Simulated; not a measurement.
Records of electronic-structure calculations.

```
! title: Cd (P6_3/mmc): converging λ and the resistivity
! method: DFT PBE, scalar-relativistic, plane waves, PAW
! program: unnamed code
! settings of one run: cutoff 420 eV, 12×12×5 k-mesh, Methfessel-Paxton occupations, smearing width 0.2 eV, 12×12×8 scattering mesh, 3×3×1 q-mesh
! cost: 17 runs, 5.7 min in all on 4 threads of Intel Xeon 6975P-C (Granite Rapids), shared host (the runs of this entry)
! notes: The q mesh has one point along an axis, so branches along it are rough. The resistivity is not converged: the component that moves most changes by 44 % between the two finest meshes at 300 K. Rows over the melting point describe no crystal. In the run quoted no mode is imaginary at the wavevectors of the 3×3×1 mesh; another run of the session found or stopped at an imaginary mode. The q mesh has a single point along one axis, so the branches along it come from the interpolation and are rough. Only scattering by harmonic phonons counts; impurities, grain boundaries and thermal expansion are left out.
! run: PBE, q 3×3×1, k 12×12×5, scattering 12×12×8 (k mesh 12×12×5)
! coupling constant λ: 0.893
! log mean phonon energy ħω_log: 3.45 meV
! states at the Fermi level: 0.236 states/eV/spin/cell
! resistivity at 300 K: 12.8, 12.8, 20.6 μΩ cm (xx, yy, zz)
! Drude plasma energy: 7.50, 7.50, 7.85 eV (xx, yy, zz)
! resistivity times mean free path: 12.7, 12.7, 13.0 × 10⁻¹⁶ Ω m² (xx, yy, zz)
! change between its two finest scattering meshes: λ 17 %, resistivity at 300 K 44 %
! time of that run: 67 s
CELL_PARAMETERS angstrom
2.99811 0.00000 0.00000
-1.49905 2.59644 0.00000
0.00000 0.00000 5.93282
ATOMIC_POSITIONS crystal
Cd 0.33333 0.66667 0.25000
Cd 0.66667 0.33333 0.75000
```

[Logs are printed without paths, hosts, clocks, repeated set-up lines and the standing remarks that a program may print on its own settings, such as how far it seeks lower states.]

[Hosts, paths, dates, database ids (printed as entryN), source tags and the programs' standing remarks are cut or masked in the printed files.]
